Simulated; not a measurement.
# AlN (P6_3mc): B_N, q = 0

How does the lattice of AlN (P6_3mc) respond to B_N at charge 0, and which states lie at the filling edge? The model is a cell of 72 host atoms with 1 N taken out and 1 B put in.

Method: plane-wave PAW DFT, r2SCAN; relaxation and single points of a defect supercell.

**1. Set-up**

The cell holds 72 atoms: 36 Al, 35 N and 1 B. Cell: a = 9.320 Å, b = 9.320 Å, c = 9.956 Å, α = 90.0°, β = 90.0°, γ = 120.0°. It derives from AlN (space group P6_3mc). Nearest the centre at fractional (0.556, 0.444, 0.440): B35 at 0.00 Å, Al26 at 1.89 Å, Al58 at 1.89 Å, Al34 at 1.89 Å, Al33 at 1.90 Å, N28 at 3.07 Å, N32 at 3.07 Å, N60 at 3.07 Å.

Coordinates:

```xyz
72
Lattice="9.3196 0.0000 0.0000 -4.6598 8.0710 0.0000 0.0000 0.0000 9.9565" Properties=species:S:1:pos:R:3 pbc="T T T"
Al    1.5533    0.8968    2.4852
Al    0.0000    1.7936    4.9743
N     1.5533    0.8968    4.3848
N     0.0000    1.7936    1.8957
Al    1.5533    0.8968    7.4634
Al    0.0000    1.7936    9.9525
N     1.5533    0.8968    9.3631
N     0.0000    1.7936    6.8739
Al    0.0000    3.5871    2.4852
Al   -1.5533    4.4839    4.9743
N     0.0000    3.5871    4.3848
N    -1.5533    4.4839    1.8957
Al    0.0000    3.5871    7.4634
Al   -1.5533    4.4839    9.9525
N     0.0000    3.5871    9.3631
N    -1.5533    4.4839    6.8739
Al   -1.5533    6.2774    2.4852
Al   -3.1065    7.1742    4.9743
N    -1.5533    6.2774    4.3848
N    -3.1065    7.1742    1.8957
Al   -1.5533    6.2774    7.4634
Al   -3.1065    7.1742    9.9525
N    -1.5533    6.2774    9.3631
N    -3.1065    7.1742    6.8739
Al    4.6598    0.8968    2.4852
Al    3.1065    1.7936    4.9743
N     4.6598    0.8968    4.3848
N     3.1065    1.7936    1.8957
Al    4.6598    0.8968    7.4634
Al    3.1065    1.7936    9.9525
N     4.6598    0.8968    9.3631
N     3.1065    1.7936    6.8739
Al    3.1065    3.5871    2.4852
Al    1.5533    4.4839    4.9743
B     3.1065    3.5871    4.3848
N     1.5533    4.4839    1.8957
Al    3.1065    3.5871    7.4634
Al    1.5533    4.4839    9.9525
N     3.1065    3.5871    9.3631
N     1.5533    4.4839    6.8739
Al    1.5533    6.2774    2.4852
Al    0.0000    7.1742    4.9743
N     1.5533    6.2774    4.3848
N     0.0000    7.1742    1.8957
Al    1.5533    6.2774    7.4634
Al    0.0000    7.1742    9.9525
N     1.5533    6.2774    9.3631
N     0.0000    7.1742    6.8739
Al    7.7663    0.8968    2.4852
Al    6.2130    1.7936    4.9743
N     7.7663    0.8968    4.3848
N     6.2130    1.7936    1.8957
Al    7.7663    0.8968    7.4634
Al    6.2130    1.7936    9.9525
N     7.7663    0.8968    9.3631
N     6.2130    1.7936    6.8739
Al    6.2130    3.5871    2.4852
Al    4.6598    4.4839    4.9743
N     6.2130    3.5871    4.3848
N     4.6598    4.4839    1.8957
Al    6.2130    3.5871    7.4634
Al    4.6598    4.4839    9.9525
N     6.2130    3.5871    9.3631
N     4.6598    4.4839    6.8739
Al    4.6598    6.2774    2.4852
Al    3.1065    7.1742    4.9743
N     4.6598    6.2774    4.3848
N     3.1065    7.1742    1.8957
Al    4.6598    6.2774    7.4634
Al    3.1065    7.1742    9.9525
N     4.6598    6.2774    9.3631
N     3.1065    7.1742    6.8739
```

The host's dielectric constants go in as inputs: (4.49, 4.49, 4.72) for the electrons alone, (8.15, 8.15, 9.65) with the ions, computed on the host (DFPT, PBEsol, on the r2SCAN cell), and a cell off the functional's own equilibrium shifts the ionic part.

The cell's shortest repeat is 9.3 Å.

**2. Geometry, r2SCAN**

Random displacements of about 0.05 Å break the site symmetry at the start, so that the relaxation can reach a distorted minimum if there is one. Forces are taken at one point at (¼, ¼, ¼).

A first try with fixed occupations did not converge (80 cycles in all, 1.8 min). This run has a Fermi–Dirac width of 0.01 eV.

File q0.relax_smeared/input.yaml:

```yaml
crystal:
  lattice:
    - [9.31956554, 9.0e-08, 0.0]
    - [-4.65978284, 8.07098046, 0.0]
    - [0.0, 0.0, 9.95647772]
  atoms:
    - { symbol: Al, position: [0.22222222, 0.11111111, 0.24960167] }
    - { symbol: Al, position: [0.11111111, 0.22222222, 0.49960167] }
    - { symbol: "N", position: [0.22222222, 0.11111111, 0.44039833] }
    - { symbol: "N", position: [0.11111111, 0.22222222, 0.19039833] }
    - { symbol: Al, position: [0.22222222, 0.11111111, 0.74960167] }
    - { symbol: Al, position: [0.11111111, 0.22222222, 0.99960167] }
    - { symbol: "N", position: [0.22222222, 0.11111111, 0.94039833] }
    - { symbol: "N", position: [0.11111111, 0.22222222, 0.69039833] }
    - { symbol: Al, position: [0.22222222, 0.44444444, 0.24960167] }
    - { symbol: Al, position: [0.11111111, 0.55555556, 0.49960167] }
    - { symbol: "N", position: [0.22222222, 0.44444444, 0.44039833] }
    - { symbol: "N", position: [0.11111111, 0.55555556, 0.19039833] }
    - { symbol: Al, position: [0.22222222, 0.44444444, 0.74960167] }
    - { symbol: Al, position: [0.11111111, 0.55555556, 0.99960167] }
    - { symbol: "N", position: [0.22222222, 0.44444444, 0.94039833] }
    - { symbol: "N", position: [0.11111111, 0.55555556, 0.69039833] }
    - { symbol: Al, position: [0.22222222, 0.77777778, 0.24960167] }
    - { symbol: Al, position: [0.11111111, 0.88888889, 0.49960167] }
    - { symbol: "N", position: [0.22222222, 0.77777778, 0.44039833] }
    - { symbol: "N", position: [0.11111111, 0.88888889, 0.19039833] }
    - { symbol: Al, position: [0.22222222, 0.77777778, 0.74960167] }
    - { symbol: Al, position: [0.11111111, 0.88888889, 0.99960167] }
    - { symbol: "N", position: [0.22222222, 0.77777778, 0.94039833] }
    - { symbol: "N", position: [0.11111111, 0.88888889, 0.69039833] }
    - { symbol: Al, position: [0.55555556, 0.11111111, 0.24960167] }
    - { symbol: Al, position: [0.44444444, 0.22222222, 0.49960167] }
    - { symbol: "N", position: [0.55555556, 0.11111111, 0.44039833] }
    - { symbol: "N", position: [0.44444444, 0.22222222, 0.19039833] }
    - { symbol: Al, position: [0.55555556, 0.11111111, 0.74960167] }
    - { symbol: Al, position: [0.44444444, 0.22222222, 0.99960167] }
    - { symbol: "N", position: [0.55555556, 0.11111111, 0.94039833] }
    - { symbol: "N", position: [0.44444444, 0.22222222, 0.69039833] }
    - { symbol: Al, position: [0.55555556, 0.44444444, 0.24960167] }
    - { symbol: Al, position: [0.44444444, 0.55555556, 0.49960167] }
    - { symbol: B, position: [0.55555556, 0.44444444, 0.44039833] }
    - { symbol: "N", position: [0.44444444, 0.55555556, 0.19039833] }
    - { symbol: Al, position: [0.55555556, 0.44444444, 0.74960167] }
    - { symbol: Al, position: [0.44444444, 0.55555556, 0.99960167] }
    - { symbol: "N", position: [0.55555556, 0.44444444, 0.94039833] }
    - { symbol: "N", position: [0.44444444, 0.55555556, 0.69039833] }
    - { symbol: Al, position: [0.55555556, 0.77777778, 0.24960167] }
    - { symbol: Al, position: [0.44444444, 0.88888889, 0.49960167] }
    - { symbol: "N", position: [0.55555556, 0.77777778, 0.44039833] }
    - { symbol: "N", position: [0.44444444, 0.88888889, 0.19039833] }
    - { symbol: Al, position: [0.55555556, 0.77777778, 0.74960167] }
    - { symbol: Al, position: [0.44444444, 0.88888889, 0.99960167] }
    - { symbol: "N", position: [0.55555556, 0.77777778, 0.94039833] }
    - { symbol: "N", position: [0.44444444, 0.88888889, 0.69039833] }
    - { symbol: Al, position: [0.88888889, 0.11111111, 0.24960167] }
    - { symbol: Al, position: [0.77777778, 0.22222222, 0.49960167] }
    - { symbol: "N", position: [0.88888889, 0.11111111, 0.44039833] }
    - { symbol: "N", position: [0.77777778, 0.22222222, 0.19039833] }
    - { symbol: Al, position: [0.88888889, 0.11111111, 0.74960167] }
    - { symbol: Al, position: [0.77777778, 0.22222222, 0.99960167] }
    - { symbol: "N", position: [0.88888889, 0.11111111, 0.94039833] }
    - { symbol: "N", position: [0.77777778, 0.22222222, 0.69039833] }
    - { symbol: Al, position: [0.88888889, 0.44444444, 0.24960167] }
    - { symbol: Al, position: [0.77777778, 0.55555556, 0.49960167] }
    - { symbol: "N", position: [0.88888889, 0.44444444, 0.44039833] }
    - { symbol: "N", position: [0.77777778, 0.55555556, 0.19039833] }
    - { symbol: Al, position: [0.88888889, 0.44444444, 0.74960167] }
    - { symbol: Al, position: [0.77777778, 0.55555556, 0.99960167] }
    - { symbol: "N", position: [0.88888889, 0.44444444, 0.94039833] }
    - { symbol: "N", position: [0.77777778, 0.55555556, 0.69039833] }
    - { symbol: Al, position: [0.88888889, 0.77777778, 0.24960167] }
    - { symbol: Al, position: [0.77777778, 0.88888889, 0.49960167] }
    - { symbol: "N", position: [0.88888889, 0.77777778, 0.44039833] }
    - { symbol: "N", position: [0.77777778, 0.88888889, 0.19039833] }
    - { symbol: Al, position: [0.88888889, 0.77777778, 0.74960167] }
    - { symbol: Al, position: [0.77777778, 0.88888889, 0.99960167] }
    - { symbol: "N", position: [0.88888889, 0.77777778, 0.94039833] }
    - { symbol: "N", position: [0.77777778, 0.88888889, 0.69039833] }
  host:
    repeats: [3, 3, 2]
    atoms:
      - { symbol: Al, position: [0.66666667, 0.33333333, 0.49920333] }
      - { symbol: Al, position: [0.33333333, 0.66666667, 0.99920333] }
      - { symbol: "N", position: [0.66666667, 0.33333333, 0.88079667] }
      - { symbol: "N", position: [0.33333333, 0.66666667, 0.38079667] }
basis:
  ecutwfc: 500
  xc_grid: 2
hamiltonian:
  xc: r2scan
  pseudopotentials: { kind: paw, paw: { folder: soft_1 } }
kpoints:
  mp_grid: { grid: [1, 1, 1], shift: [0.25, 0.25, 0.25] }
scf:
  occupations: { method: fermi_dirac, width: 0.01 }
  max_iter: 80
output:
  forces: true
  charged_corrections:
    epsilon: [4.49, 4.49, 4.72]
    static_epsilon: [8.15, 8.15, 9.65]
    defect_position: [0.555556, 0.444444, 0.440398]
relax:
  f_tol: 0.02
  max_steps: 80
  random_displacement: { amplitude: 0.05, seed: 7905 }
checkpoint:
  write: "../q0.relax_smeared.run"
  compress: false
  write_wavefunctions: true
  write_every: 100000
```

Launch:

```sh
$ dft run input.yaml --threads 4 --pin off --max-ram 7536MiB --backend cpu --events-out ev --progress --plain --runs-dir out
```

Numbers of over 12 decimals in the logs are rounded to 6 here.

The program printed:

```text
[... repeated set-up lines and file paths are left out, and long positions are rounded to six places ...]
Engine: dft, aarch64-unknown-linux-gnu
Pseudopotentials: kind: paw
Pseudopotential: Al, paw, valence charge 3, recommended cutoff 500 eV (meta_gga), soft_1/Al.paw
Pseudopotential: N, paw, valence charge 5, recommended cutoff 500 eV (meta_gga), soft_1/N.paw
Pseudopotential: B, paw, valence charge 3, recommended cutoff 500 eV (meta_gga), soft_1/B.paw
Functional definition: r2SCAN
  parameter k0 = 0.174
  parameter k1 = 0.065
  parameter a1 = 4.9479
  exchange = r2scan_x(k0 = k0, k1 = k1, a1 = a1)
  correlation = r2scan_c
Crystal: 72 atoms, lattice volume = 748.907 Å³
Basis set: ecut = 500 eV, 18913 PW (Γ), exchange–correlation on 144×144×150 points (8 copies of the dense FFT grid, shifted against one another)
Bands: 215, of which v1, the nominal top of the filled ones, is band 143 counted from 1 (142 counted from 0)
Symmetry: 1 space group operations
k-points: 1
Non-local potential: Al, projectors of the file, l = 0: 2, l = 1: 2, l = 2: 1
Non-local potential: N, projectors of the file, l = 0: 2, l = 1: 2, l = 2: 1
Non-local potential: B, projectors of the file, l = 0: 2, l = 1: 2, l = 2: 1
PAW form: soft (Blöchl's): semilocal exchange-correlation on the pseudo side does not see the compensation charge
PAW frozen core: Al, regenerated for the run's functional (the file was generated under x = pbe(κ = 0.804, μ = 0.219515), c = pbe(β = 0.066725))
PAW frozen core: N, regenerated for the run's functional (the file was generated under x = pbe(κ = 0.804, μ = 0.219515), c = pbe(β = 0.066725))
PAW frozen core: B, regenerated for the run's functional (the file was generated under x = pbe(κ = 0.804, μ = 0.219515), c = pbe(β = 0.066725))
PAW one-centre angular grid: Al, 302 points (default); XC on 160 Gauss nodes
PAW one-centre angular grid: N, 302 points (default); XC on 160 Gauss nodes
PAW one-centre angular grid: B, 302 points (default); XC on 223 of its mesh's 2233 points in the sphere
Initial density: superposition of atomic densities (chi_scale 0.1, normalization cell, long waves kept (reshape's long-wave potential 0.28 eV rms))
Initial wavefunctions: pseudopotential atomic-orbital guess
Functional: x = r2scan, c = r2scan; τ floored in thin density (d = 2e-4 eV/Å³)
SCF iter   1: F=—  HF=-33224.764400 eV  |F-HF|=—  |Δ(HF+E_count)|=         —  Δρ=1.33e-1  dr2=1.82e2  dr2_τ=1.87e1  ethr=3.10e-3  ⟨swp⟩=6.0  Hψ=854  notcnv=0  defer=52
preconditioner: auto → Resta (q_TF=auto, 2.324 Å⁻¹)  ε∞=3.3  [insulator: Δε(μ)=0.090 eV  Ē_g=14.993 eV  σ=0.010 eV  W_gap=0.98  n_scr=144 (ndim 8)  ℏωp=22.9 eV  f_vac=0.000  D(μ)=4.46/eV (n_scr^D=20)  ε∞_Penn≈3.3]
SCF iter   2: F=—  HF=-33182.990977 eV  |F-HF|=—  |Δ(HF+E_count)|=    4.18e1  Δρ=4.83e-2  dr2=1.42e1  dr2_τ=3.37e0  ethr=3.10e-3  ⟨swp⟩=3.0  Hψ=407  notcnv=0  defer=65
SCF iter   3: F=—  HF=-33186.361705 eV  |F-HF|=—  |Δ(HF+E_count)|=    3.37e0  Δρ=2.96e-2  dr2=4.94e0  dr2_τ=2.90e-1  ethr=3.10e-3  ⟨swp⟩=3.0  Hψ=398  notcnv=0  defer=65
SCF iter   4: F=—  HF=-33186.869860 eV  |F-HF|=—  |Δ(HF+E_count)|=   5.08e-1  Δρ=1.85e-2  dr2=2.82e0  dr2_τ=1.67e-1  ethr=1.73e-3  ⟨swp⟩=2.0  Hψ=257  notcnv=0  defer=65
SCF iter   5: F=—  HF=-33186.590891 eV  |F-HF|=—  |Δ(HF+E_count)|=   2.79e-1  Δρ=1.06e-2  dr2=8.53e-1  dr2_τ=3.25e-2  ethr=9.86e-4  ⟨swp⟩=4.0  Hψ=283  notcnv=0  defer=65
SCF iter   6: F=—  HF=-33186.555326 eV  |F-HF|=—  |Δ(HF+E_count)|=   3.56e-2  Δρ=1.00e-2  dr2=8.54e-1  dr2_τ=2.14e-2  ethr=2.98e-4  ⟨swp⟩=2.0  Hψ=265  notcnv=0  defer=65
SCF iter   7: F=—  HF=-33186.531855 eV  |F-HF|=—  |Δ(HF+E_count)|=   2.35e-2  Δρ=7.52e-3  dr2=4.66e-1  dr2_τ=8.71e-3  ethr=2.98e-4  ⟨swp⟩=1.0  Hψ=150  notcnv=0  defer=65
SCF iter   8: F=—  HF=-33186.520529 eV  |F-HF|=—  |Δ(HF+E_count)|=   1.13e-2  Δρ=2.90e-3  dr2=7.00e-2  dr2_τ=9.43e-4  ethr=1.63e-4  ⟨swp⟩=1.0  Hψ=150  notcnv=0  defer=65
SCF iter   9: F=—  HF=-33186.520416 eV  |F-HF|=—  |Δ(HF+E_count)|=   1.13e-4  Δρ=1.29e-3  dr2=1.25e-2  dr2_τ=4.24e-4  ethr=2.45e-5  ⟨swp⟩=2.0  Hψ=151  notcnv=0  defer=65
SCF iter  10: F=—  HF=-33186.520661 eV  |F-HF|=—  |Δ(HF+E_count)|=   2.45e-4  Δρ=8.98e-4  dr2=6.13e-3  dr2_τ=2.15e-4  ethr=4.37e-6  ⟨swp⟩=1.0  Hψ=248  notcnv=0  defer=65
SCF iter  11: F=—  HF=-33186.520269 eV  |F-HF|=—  |Δ(HF+E_count)|=   3.92e-4  Δρ=1.13e-3  dr2=9.98e-3  dr2_τ=7.40e-5  ethr=2.14e-6  ⟨swp⟩=1.0  Hψ=150  notcnv=0  defer=65
SCF iter  12: F=—  HF=-33186.520095 eV  |F-HF|=—  |Δ(HF+E_count)|=   1.74e-4  Δρ=4.94e-4  dr2=1.96e-3  dr2_τ=2.83e-5  ethr=2.14e-6  ⟨swp⟩=1.0  Hψ=150  notcnv=0  defer=65
SCF iter  13: F=—  HF=-33186.520057 eV  |F-HF|=—  |Δ(HF+E_count)|=   3.80e-5  Δρ=1.40e-4  dr2=1.45e-4  dr2_τ=1.11e-6  ethr=6.87e-7  ⟨swp⟩=1.0  Hψ=150  notcnv=0  defer=65
SCF iter  14: F=—  HF=-33186.520056 eV  |F-HF|=—  |Δ(HF+E_count)|=   1.30e-6  Δρ=4.82e-5  dr2=1.71e-5  dr2_τ=5.06e-7  ethr=5.05e-8  ⟨swp⟩=1.0  Hψ=150  notcnv=0  defer=65
SCF iter  15: F=-33186.520054 eV  HF=-33186.520055 eV  |F-HF|=1.35e-6  |Δ(HF+E_count)|=   1.84e-7  Δρ=1.92e-5  dr2=2.70e-6  dr2_τ=3.58e-8  ethr=3.50e-9  ⟨swp⟩=3.0  Hψ=471  notcnv=0
SCF 1 converged in 15 iterations: F = -33186.520054 eV  dr2 = 2.70e-6
  greatest PAW one-centre occupation: 0.802 electrons in one spin orbital (limit 2), on the N atom at site 22 (counted from 0), in its partial waves of l = 0
relax step   1: F+E_penalty+E_count = -33186.52005403 eV  Δ(F+E_penalty+E_count) = +0.000e0 eV  max|allowed force component| = 4.174e0 eV/Å  Δτ_max = 0.0000 Å  (15 SCF iters, dr2 threshold 1.00e-5 eV, accepted)
[...]
relax step   2: F+E_penalty+E_count = -33188.97563603 eV  Δ(F+E_penalty+E_count) = -2.456e0 eV  max|allowed force component| = 1.983e0 eV/Å  Δτ_max = 0.1025 Å  (9 SCF iters, dr2 threshold 1.00e-4 eV, accepted)
relax step   3: F+E_penalty+E_count = -33189.75916533 eV  Δ(F+E_penalty+E_count) = -7.835e-1 eV  max|allowed force component| = 8.572e-1 eV/Å  Δτ_max = 0.2000 Å  (10 SCF iters, dr2 threshold 1.00e-4 eV, accepted)
relax step   4: F+E_penalty+E_count = -33189.96804088 eV  Δ(F+E_penalty+E_count) = -2.089e-1 eV  max|allowed force component| = 7.580e-1 eV/Å  Δτ_max = 0.1664 Å  (6 SCF iters, dr2 threshold 1.00e-4 eV, accepted)
relax step   5: F+E_penalty+E_count = -33189.89946415 eV  Δ(F+E_penalty+E_count) = +6.858e-2 eV  max|allowed force component| = 8.280e-1 eV/Å  Δτ_max = 0.1437 Å  (6 SCF iters, dr2 threshold 1.00e-4 eV, rejected (line search))
relax step   6: F+E_penalty+E_count = -33190.04650457 eV  Δ(F+E_penalty+E_count) = -7.846e-2 eV  max|allowed force component| = 1.261e-1 eV/Å  Δτ_max = 0.0706 Å  (8 SCF iters, accepted)
relax step   7: F+E_penalty+E_count = -33190.05357753 eV  Δ(F+E_penalty+E_count) = -7.073e-3 eV  max|allowed force component| = 7.072e-2 eV/Å  Δτ_max = 0.0228 Å  (6 SCF iters, dr2 threshold 9.94e-7 eV, accepted)
relax step   8: F+E_penalty+E_count = -33190.05478033 eV  Δ(F+E_penalty+E_count) = -1.203e-3 eV  max|allowed force component| = 3.700e-2 eV/Å  Δτ_max = 0.0114 Å  (6 SCF iters, accepted)
[...]
relax step   9: F+E_penalty+E_count = -33190.05507914 eV  Δ(F+E_penalty+E_count) = -2.988e-4 eV  max|allowed force component| = 1.356e-2 eV/Å  Δτ_max = 0.0049 Å  (5 SCF iters, accepted)
NSCF: frozen V_eff on 1 k-points
the band table was solved once a step of the walk had ended and its energy, with any forces and stress, was formed, with the checks that follow a solve (1050 applications of the Hamiltonian). They found nothing against the state; [...]
iter 1 solved again at ethr=2.72e-11 eV; its pass at ethr=3.10e-3 eV (dr2=7.77e-8 eV) is discarded
SCF iter   1: F=—  HF=-33190.055079 eV  |F-HF|=—  |Δ(HF+E_count)|=         —  Δρ=3.44e-6  dr2=7.76e-8  dr2_τ=7.04e-9  ethr=2.72e-11  ⟨swp⟩=1.0  Hψ=600  notcnv=0
SCF iter   2: F=-33190.055079 eV  HF=-33190.055079 eV  |F-HF|=1.27e-8  |Δ(HF+E_count)|=   1.51e-8  Δρ=1.89e-6  dr2=2.13e-8  dr2_τ=1.15e-9  ethr=2.71e-11  ⟨swp⟩=3.0  Hψ=500  notcnv=0
SCF 10 converged in 2 iterations: F = -33190.055079 eV  dr2 = 2.13e-8
NSCF: frozen V_eff on 1 k-points
the band table was solved once a step of the walk had ended and its energy, with any forces and stress, was formed, with the checks that follow a solve (779 applications of the Hamiltonian). They found nothing against the state; [...]
SCF converged after 2 iterations
Free energy (F): -33190.055079 eV
Harris-Foulkes:  -33190.055079 eV  (|F-HF|=1.27e-8)
Internal energy: -33190.055079 eV  (E = F + TS)
E sigma→0 (E₀):  -33190.055079 eV
Fermi energy:    8.521317 eV
--- Per-component energies (eV) ---
  E_band       = 418.536815
  E_kinetic    = 5603.469277
  E_local      = -7477.469991  (includes V_loc(G=0)·N_el)
  E_nonlocal   = 1548.961104
  E_hartree    = 2796.177993
  E_xc         = -3440.780037
  E_vxc        = -4203.274094  (∫ρ·V_xc dr)
  E_paw        = -21730.567812  (= ΣΔE_a)
  E_vpaw       = -868.839568  (= ΣTr[D̂ρ^β])
  E_aug_tail   = 0.000402  (compensation charges beyond the density's cutoff)
  E_vtau       = 223.333756  (kinetic-family band-sum trace: ∫τ·v_τ [+ j·A + Jᵃ·Aᵃ] dr)
  E_ewald      = -10486.628913
  E_core_change = -3.217102  (= ΣΔE_core)
  E_smearing   = -0.000000  (= −TS)
  E_closure    = -0.000000  (closes the sum)
  Σ components = -33190.055079   (vs F -33190.055079, Δ=0.00e0)
--- Forces (eV/Å), atoms counted from 1 ---
  atom   1  Al    -0.00210050    -0.00122441     0.00028483
  atom   2  Al     0.00102912     0.00317108    -0.00079873
  [... 23 atoms left out ...]
  atom  26  Al     0.01354204    -0.00224379    -0.00509876
  [... 1 atom left out ...]
  atom  28  N     -0.00224713     0.00339399     0.00333182
  [... 3 atoms left out ...]
  atom  32  N     -0.00097714     0.00161252     0.00317017
  atom  33  Al     0.00221234    -0.00091387    -0.00278131
  atom  34  Al    -0.00177782     0.00100440    -0.01149722
  atom  35  B     -0.00961552     0.00485655     0.00461507
  [... 4 atoms left out ...]
  atom  40  N      0.00539363    -0.00238146     0.00414899
  [... 17 atoms left out ...]
  atom  58  Al     0.01344716    -0.00770401    -0.00432446
  [... 1 atom left out ...]
  atom  60  N     -0.00378108    -0.00074350     0.00291822
  [... 3 atoms left out ...]
  atom  64  N     -0.00498266    -0.00191822     0.00171410
  [... 8 atoms left out ...]
  max |Σ_I F_I| component: 2.17e-2 eV/Å
--- Band table (eV) ---
  k-point 0: bands = ["-8.7783", "-8.4882", "-8.4286", "-8.3195", [... 207 left out ...] "17.7777", "17.7896", "17.8560", "17.9954"]
--- Relaxed structure (9 steps of the walk, 8 accepted, 0 SCFs on fresh bases) ---
  F+E_penalty+E_count = -33190.05507914 eV   max|allowed force component| = 1.356e-2 eV/Å
  atoms:
    - { symbol: Al, position: [0.222035, 0.112665, 0.252586] }
    - { symbol: Al, position: [0.109714, 0.219403, 0.499235] }
    [... 23 atoms left out ...]
    - { symbol: Al, position: [0.432160, 0.202833, 0.511949] }
    [... 1 atom left out ...]
    - { symbol: N, position: [0.445870, 0.228886, 0.192988] }
    [... 3 atoms left out ...]
    - { symbol: N, position: [0.439795, 0.211140, 0.701135] }
    - { symbol: Al, position: [0.552297, 0.457409, 0.239782] }
    - { symbol: Al, position: [0.432305, 0.558443, 0.487467] }
    - { symbol: B, position: [0.559220, 0.435874, 0.452577] }
    [... 4 atoms left out ...]
    - { symbol: N, position: [0.446975, 0.551414, 0.681033] }
    [... 17 atoms left out ...]
    - { symbol: Al, position: [0.795516, 0.562003, 0.505193] }
    [... 1 atom left out ...]
    - { symbol: N, position: [0.777053, 0.557663, 0.188830] }
    [... 3 atoms left out ...]
    - { symbol: N, position: [0.785361, 0.557281, 0.696687] }
    [... 8 atoms left out ...]
```

Run time: 3.8 min. Hardware: 4 threads of Arm Neoverse N1, shared host; peak memory 1.6 GiB.

[end of part 1 of 2]

[Logs are printed without paths, hosts, clocks, repeated set-up lines and the standing remarks that a program may print on its own settings, such as how far it seeks lower states.]

[Hosts, paths, dates, database ids (printed as entryN), source tags and the programs' standing remarks are cut or masked in the printed files.]

[A defect's name tells the site on which it was built; relaxed atoms can leave that site.]

[For some hosts the program warned that the k-mesh of the response run may be too coarse for force constants and the static dielectric constant; such warnings are not shown here.]
